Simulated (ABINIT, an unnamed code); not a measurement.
## BaF2 (Frankdicksonite): G0W0 on several meshes in ABINIT

How does the mesh move the gap of BaF2 (Frankdicksonite)?

Main program and level: ABINIT 10.8.3; LDA and many-body steps on it, plane waves.

### 1. The structure

Symmetry: Fm-3m, No. 225, cubic system. Conventional cell: a = 6.200 Å, b = 6.200 Å, c = 6.200 Å, α = 90.00°, β = 90.00°, γ = 90.00°. Nearest to Ba lie 8 F at 2.68 Å. Nearest to F lie 4 Ba at 2.68 Å. Farther neighbours and most contacts between anions are not listed.

Structure file:

```cif
data_structure
_symmetry_space_group_name_H-M 'P 1'
_symmetry_Int_Tables_number 1
_cell_length_a 4.3841
_cell_length_b 4.3841
_cell_length_c 4.3841
_cell_angle_alpha 60.000
_cell_angle_beta 60.000
_cell_angle_gamma 60.000
_cell_volume 59.58
loop_
_atom_site_label
_atom_site_type_symbol
_atom_site_fract_x
_atom_site_fract_y
_atom_site_fract_z
_atom_site_occupancy
Ba1 Ba 0.00000 0.00000 0.00000 1
F2 F 0.25000 0.25000 0.25000 1
F3 F 0.75000 0.75000 0.75000 1
```

The cell and positions come from the Crystallography Open Database and are kept as given unless a step says otherwise. Spin-orbit coupling is left out unless a step names it.

### 2. Empty states on the mesh, 4×4×4 mesh, 155 bands

This step: ABINIT 10.8.3; DFT, LDA, plane waves, norm-conserving pseudopotentials.

The sums over transitions need many empty states on a uniform mesh; this step solves for them.

Input file run.abi:

```
acell 3*1.0 Angstrom
rprim 
  0.000000000000 3.100050000000 3.100050000000
  3.100050000000 0.000000000000 3.100050000000
  3.100050000000 3.100050000000 0.000000000000
ntypat 2
znucl 56 9
natom 3
typat 1 2 2
xred 
  0.000000000000 0.000000000000 0.000000000000
  0.250000000000 0.250000000000 0.250000000000
  0.750000000000 0.750000000000 0.750000000000
pp_dirpath "pseudos"
pseudos "Ba.upf, F.upf"
ecut 36
ngkpt 4 4 4
nshiftk 1
shiftk 0 0 0
kptopt 1
chksymbreak 0
irdden 1
istwfk *1
nband 155
prtvol 0
optdriver 6
gwr_task "HDIAGO"
paral_kgb 0
occopt 1
indata_prefix "in"
outdata_prefix "out"
tmpdata_prefix "tmp"
```

The run is started by

```bash
$ OMP_NUM_THREADS=1 mpirun -n 4 abinit run.abi > log
```

Numbers of over 12 decimals in the logs are rounded to 6 here.

The program printed:

```text
.Version 10.8.3 of ABINIT. v10.8.2 released Aug 2026.

 Symmetries : space group Fm -3 m (#225); Bravais cF (face-center cubic)
[... echo of the input left out ...]
== DATASET  1 ==================================================================
-   mpi_nproc: 4, omp_nthreads: 1 (-1 if OMP is not activated)

--- !DatasetInfo
iteration_state: {dtset: 1, }
dimensions: {natom: 3, nkpt: 8, mband: 155, nsppol: 1, nspinor: 1, nspden: 1, mpw: 4184, }
cutoff_energies: {ecut:  36.0, pawecutdg:  -1.0, }
[...]
Indirect band gap semiconductor
 Fundamental gap:     6.433 (eV)
   VBM:     0.362 (eV) at k: [-2.5000E-01,  2.5000E-01,  0.0000E+00]
   CBM:     6.795 (eV) at k: [ 0.0000E+00,  0.0000E+00,  0.0000E+00]
 Direct gap:         6.526 (eV) at k: [ 0.0000E+00,  0.0000E+00,  0.0000E+00]

== END DATASET(S) ==============================================================
================================================================================

 -outvars: echo values of variables after computation  --------
           etotal      0.0000000000E+00
            nband         155
             nkpt           8
          spgroup         225
 [... the other variables as echoed above ...]

 Calculation completed.
```

Run time: 85 s. Hardware: 4 MPI ranks of Arm Neoverse V2, shared host; peak memory 3.9 GiB; 5.7 min of CPU time.

This step gave:

| Quantity | Value |
| --- | --- |
| gap | 6.433 eV |
| k of the valence top | -0.25, 0.25, 0 |
| k of the conduction bottom | 0, 0, 0 |
| least direct gap | 6.526 eV |
| k points computed | 8 |
| lowest point of the top converged band, above the valence top | 94.5661 eV |

On this mesh the gap is 6.433 eV.

The density comes from a self-consistent run that is not shown.

### 3. Screening, 4×4×4 mesh, 67 bands, screening to 114.3 eV

The RPA dielectric matrix is built and inverted for each q.

This step: RPA screening on LDA, plane waves, norm-conserving pseudopotentials.

run.abi: that of step 2 with these lines changed.

```diff
@@ -21,10 +21,11 @@
 chksymbreak 0
-irdden 1
 istwfk *1
-nband 155
-prtvol 0
-optdriver 6
-gwr_task "HDIAGO"
-paral_kgb 0
 occopt 1
+irdwfk 1
+optdriver 3
+nband 67
+ecuteps 4.2
+inclvkb 2
+awtr 1
+symchi 1
 indata_prefix "in"
```

The program printed:

```text
.Version 10.8.3 of ABINIT. v10.8.2 released Aug 2026.

 Symmetries : space group Fm -3 m (#225); Bravais cF (face-center cubic)
[... echo of the input left out ...]
== DATASET  1 ==================================================================
-   mpi_nproc: 4, omp_nthreads: 1 (-1 if OMP is not activated)

--- !DatasetInfo
iteration_state: {dtset: 1, }
dimensions: {natom: 3, nkpt: 8, mband: 67, nsppol: 1, nspinor: 1, nspden: 1, mpw: 4184, }
cutoff_energies: {ecut:  36.0, pawecutdg:  -1.0, }
electrons: {nelect:   2.40000000E+01, charge:   0.00000000E+00, occopt:   1.00000000E+00, tsmear:   1.00000000E-02, }

 SCREENING: Calculation of the susceptibility and dielectric matrices

 Based on a program developped by R.W. Godby, V. Olevano, G. Onida, and L. Reining.
 Incorporated in ABINIT by V. Olevano, G.-M. Rignanese, and M. Torrent.
.Using double precision arithmetic ; gwpc =  8

[... cell and pseudopotentials left out ...]
--------------------------------------------------------------------------------

 ==== K-mesh for the wavefunctions ====
 Number of points in the irreducible wedge :     8
[... list of points left out ...]
 Together with 48 symmetry operations and time-reversal symmetry
 yields    64 points in the full Brillouin Zone.

 ==== Q-mesh for the screening function ====
 Number of points in the irreducible wedge :     8
[... list of points left out ...]
 Together with 48 symmetry operations and time-reversal symmetry
 yields    64 points in the full Brillouin Zone.

 setmesh: FFT mesh size selected  =    30x   30x   30
          total number of points  =        27000

 vcoul_init : cutoff-mode = AUXILIARY_FUNCTION
 q-points for optical limit:   1
     1)      0.000010    0.000020    0.000030

- screening: taking advantage of time-reversal symmetry
- Maximum band index for partially occupied states nbvw = 12
- Remaining bands to be divided among processors   nbcw = 55
- Number of bands treated by each node ~13

 Number of electrons calculated from density =   24.0000; Expected =   24.0000
 average of density, n =  0.059687
 r_s =    1.5874
 omega_plasma =   23.5665 [eV]

 calculating chi0 at frequencies [eV] :
  1    0.000000E+00    0.000000E+00
  2    0.000000E+00    2.356649E+01

--------------------------------------------------------------------------------
  q-point number  1        q = ( 0.000000, 0.000000, 0.000000) [r.l.u.]
--------------------------------------------------------------------------------
[... chi0 elements left out ...]
 For q-point:  0.000010 0.000020 0.000030
  dielectric constant =   2.3053
  dielectric constant without local fields =   2.5649

  Average fulfillment of the sum rule on Im[epsilon] for q-point    1 :     52.78  [%]
[... wings left out ...]
  q-point number  2        q = ( 0.250000, 0.000000, 0.000000) [r.l.u.]
--------------------------------------------------------------------------------
[... chi0 elements left out ...]
  Average fulfillment of the sum rule on Im[epsilon] for q-point    2 :     67.39  [%]

 [... 6 further q-points ...]
```

Elapsed: 14 s, on 4 MPI ranks; peak memory 0.78 GiB; 57 s of CPU time.

This step gave:

| Property | Result |
| --- | --- |
| ε∞ with local fields, on this mesh, along the program's q direction | 2.305 |
| the same without local fields | 2.565 |
| plasma frequency | 23.57 eV |
| plane waves in the screening matrix | 169 |

Local fields lower ε∞ by 10 %.

### 4. 4×4×4

The self-energy is evaluated for the states that the input lists, and the levels follow from it, in one-shot runs by the linearised quasiparticle equation.

This step: G0W0 on LDA, plane waves, norm-conserving pseudopotentials.

run.abi: that of step 3 with these lines changed.

```diff
@@ -24,8 +24,17 @@
 irdwfk 1
-optdriver 3
+optdriver 4
 nband 67
+gwcalctyp 0
+ecutsigx 36
+symsigma 1
+nkptgw 2
+kptgw 
+  -0.2500000000 0.2500000000 0.0000000000
+  0.0000000000 0.0000000000 0.0000000000
+bdgw 
+  11 14
+  10 15
 ecuteps 4.2
-inclvkb 2
-awtr 1
-symchi 1
+irdscr 1
+ppmodel 1
 indata_prefix "in"
```

The program printed:

```text
.Version 10.8.3 of ABINIT. v10.8.2 released Aug 2026.

 Symmetries : space group Fm -3 m (#225); Bravais cF (face-center cubic)
[... echo of the input left out ...]
== DATASET  1 ==================================================================
-   mpi_nproc: 4, omp_nthreads: 1 (-1 if OMP is not activated)

--- !DatasetInfo
iteration_state: {dtset: 1, }
dimensions: {natom: 3, nkpt: 8, mband: 67, nsppol: 1, nspinor: 1, nspden: 1, mpw: 4184, }
cutoff_energies: {ecut:  36.0, pawecutdg:  -1.0, }
electrons: {nelect:   2.40000000E+01, charge:   0.00000000E+00, occopt:   1.00000000E+00, tsmear:   1.00000000E-02, }

 SIGMA: Calculation of the GW corrections

 Based on a program developped by R.W. Godby, V. Olevano, G. Onida, and L. Reining.
 Incorporated in ABINIT by V. Olevano, G.-M. Rignanese, and M. Torrent.
.Using double precision arithmetic ; gwpc =  8

[... cell and pseudopotentials left out ...]
--------------------------------------------------------------------------------

 ==== K-mesh for the wavefunctions ====
 Number of points in the irreducible wedge :     8
[... list of points left out ...]
 Together with 48 symmetry operations and time-reversal symmetry
 yields    64 points in the full Brillouin Zone.

 ==== Q-mesh for screening function ====
 Number of points in the irreducible wedge :     8
[... list of points left out ...]
 Together with 48 symmetry operations and time-reversal symmetry
 yields    64 points in the full Brillouin Zone.

 vcoul_init : cutoff-mode = AUXILIARY_FUNCTION
 q-points for optical limit:   1
     1)      0.000010    0.000020    0.000030
 setmesh: FFT mesh size selected  =    45x   45x   45
          total number of points  =        91125

 Number of electrons calculated from density =   24.0000; Expected =   24.0000
 average of density, n =  0.059687
 r_s =    1.5874
 omega_plasma =   23.5665 [eV]

 === KS Band Gaps ===
  >>>> For spin  1
   Minimum direct gap =   6.5262 [eV], located at k-point      :   0.0000  0.0000  0.0000
   Fundamental gap    =   6.4328 [eV], Top of valence bands at :  -0.2500  0.2500  0.0000
                                       Bottom of conduction at :   0.0000  0.0000  0.0000
 SIGMA fundamental parameters:
 PLASMON POLE MODEL  1
 number of plane-waves for SigmaX                 4111
 number of plane-waves for SigmaC and W            169
 number of plane-waves for wavefunctions          4111
 number of bands                                    67
 number of independent spin polarizations            1
 number of spinorial components                      1
 number of k-points in IBZ                           8
 number of q-points in IBZ                           8
 number of symmetry operations                      48
 number of k-points in BZ                           64
 number of q-points in BZ                           64
 number of frequencies for dSigma/dE                 9
 frequency step for dSigma/dE [eV]                0.25
 number of omega for Sigma on real axis              0
 max omega for Sigma on real axis  [eV]           0.00
 zcut for avoiding poles [eV]                     0.10

 EPSILON^-1 parameters (SCR file):
 dimension of the eps^-1 matrix on file            169
 dimension of the eps^-1 matrix used               169
 number of plane-waves for wavefunctions          4111
 number of bands                                    67
 number of q-points in IBZ                           8
 number of frequencies                               2
 number of real frequencies                          1
 number of imag frequencies                          1

 matrix elements of self-energy operator (all in [eV])

 Perturbative Calculation

--- !SelfEnergy_ee
iteration_state: {dtset: 1, }
kpoint     : [  -0.250,    0.250,    0.000, ]
spin       : 1
KS_gap     :    7.952
QP_gap     :   11.347
Delta_QP_KS:    3.394
data: !SigmaeeData |
     Band     E0 <VxcDFT>   SigX SigC(E0)      Z dSigC/dE  Sig(E)    E-E0       E
       11   0.027 -20.900 -28.314   5.099   0.796  -0.257 -22.742  -1.842  -1.816
       12   0.362 -21.879 -29.440   5.295   0.793  -0.262 -23.675  -1.796  -1.434
       13   8.314  -9.179  -4.586  -2.777   0.880  -0.136  -7.580   1.598   9.913
       14   9.478 -10.695  -5.439  -2.981   0.872  -0.147  -8.711   1.984  11.462

--- !SelfEnergy_ee
iteration_state: {dtset: 1, }
kpoint     : [   0.000,    0.000,    0.000, ]
spin       : 1
KS_gap     :    6.526
QP_gap     :    9.751
Delta_QP_KS:    3.225
data: !SigmaeeData |
     Band     E0 <VxcDFT>   SigX SigC(E0)      Z dSigC/dE  Sig(E)    E-E0       E
       10   0.269 -21.697 -29.313   5.323   0.792  -0.263 -23.513  -1.816  -1.548
       11   0.269 -21.697 -29.313   5.323   0.792  -0.263 -23.513  -1.816  -1.548
       12   0.269 -21.697 -29.313   5.323   0.792  -0.263 -23.513  -1.816  -1.548
       13   6.795  -8.260  -3.797  -2.878   0.889  -0.125  -6.851   1.409   8.203
       14   9.513 -10.139  -4.705  -3.137   0.877  -0.140  -8.124   2.015  11.528
       15   9.513 -10.139  -4.705  -3.137   0.877  -0.140  -8.124   2.015  11.528

== END DATASET(S) ==============================================================
================================================================================

 -outvars: echo values of variables after computation  --------
           etotal      0.0000000000E+00
            nband          67
             nkpt           8
          spgroup         225
 [... the other variables as echoed above ...]

 Calculation completed.
```

Elapsed: 6.1 s, on 4 MPI ranks; peak memory 0.7 GiB; 24 s of CPU time.

Numbers from this step:

```
G0W0 gap on the points computed              : 9.637 eV
starting gap on the mesh                     : 6.433 eV
k of the valence top                         : -0.25, 0.25, 0
k of the conduction bottom                   : 0, 0, 0
Z at the valence top                         : 0.793
Z at the conduction bottom                   : 0.889
least direct G0W0 gap on the computed points : 9.751 eV
```

The gap on the mesh goes from 6.43 eV to 9.64 eV, a correction of +3.20 eV.

### 5. Empty states on the mesh, 6×6×6 mesh, 73 bands

This step: DFT, LDA, plane waves, norm-conserving pseudopotentials.

run.abi: that of step 4 with these lines changed.

```diff
@@ -16,3 +16,3 @@
 ecut 36
-ngkpt 4 4 4
+ngkpt 6 6 6
 nshiftk 1
@@ -21,20 +21,10 @@
 chksymbreak 0
+iscf -2
+irdden 1
 istwfk *1
-occopt 1
-irdwfk 1
-optdriver 4
-nband 67
-gwcalctyp 0
-ecutsigx 36
-symsigma 1
-nkptgw 2
-kptgw 
-  -0.2500000000 0.2500000000 0.0000000000
-  0.0000000000 0.0000000000 0.0000000000
-bdgw 
-  11 14
-  10 15
-ecuteps 4.2
-irdscr 1
-ppmodel 1
+nband 73
+nbdbuf 6
+tolwfr 1e-09
+nstep 60
+prtvol 0
 indata_prefix "in"
```

The program printed:

```text
.Version 10.8.3 of ABINIT. v10.8.2 released Aug 2026.

 Symmetries : space group Fm -3 m (#225); Bravais cF (face-center cubic)
[... echo of the input left out ...]
== DATASET  1 ==================================================================
-   mpi_nproc: 4, omp_nthreads: 1 (-1 if OMP is not activated)

--- !DatasetInfo
iteration_state: {dtset: 1, }
dimensions: {natom: 3, nkpt: 16, mband: 73, nsppol: 1, nspinor: 1, nspden: 1, mpw: 4184, }
cutoff_energies: {ecut:  36.0, pawecutdg:  -1.0, }
[...]
1.55347    1.55347    1.55347    1.77544    1.77544    1.77544    1.89242    1.89242
   1.89242    2.06329    2.06329    2.06510    2.06510    2.06510    2.07341    2.07341
   2.07341
 prteigrs : prtvol=0 or 1, do not print more k-points.

== END DATASET(S) ==============================================================
================================================================================

 -outvars: echo values of variables after computation  --------
            nband          73
             nkpt          16
          spgroup         225
 [... the other variables as echoed above ...]

 Calculation completed.
```

Elapsed: 24 s, on 4 MPI ranks; peak memory 0.35 GiB; 94 s of CPU time.

Numbers from this step:

| Item | Value |
| --- | --- |
| gap | 6.451 eV |
| k of the valence top | -0.1667, 0.1667, 0 |
| k of the conduction bottom | 0, 0, 0 |
| least direct gap | 6.526 eV |
| k points computed | 16 |
| lowest point of the top converged band, above the valence top | 51.0165 eV |

On this mesh the gap is 6.451 eV.

[end of part 1 of 2]

[Paths, hosts, dates, memory and timing lines, banners, echoed tables and standing remarks are left out of the program output.]

[Logs are printed without paths, hosts, clocks, repeated set-up lines and the standing remarks that a program may print on its own settings, such as how far it seeks lower states.]

[Runs of the session that timed out or met a known fault of the program may be left out.]

[Hosts, paths, dates, database ids (printed as entryN), source tags and the programs' standing remarks are cut or masked in the printed files.]

[G0W0 gaps are taken among the corrected bands and points alone; a level outside them can change the order at an edge.]

[Where the unnamed code stands beside ABINIT at settings called matched, ABINIT's density can come from a denser mesh and the files from another edition; pairs whose starting gaps differed by over 0.03 eV were left out, so agreement reads better than it is.]
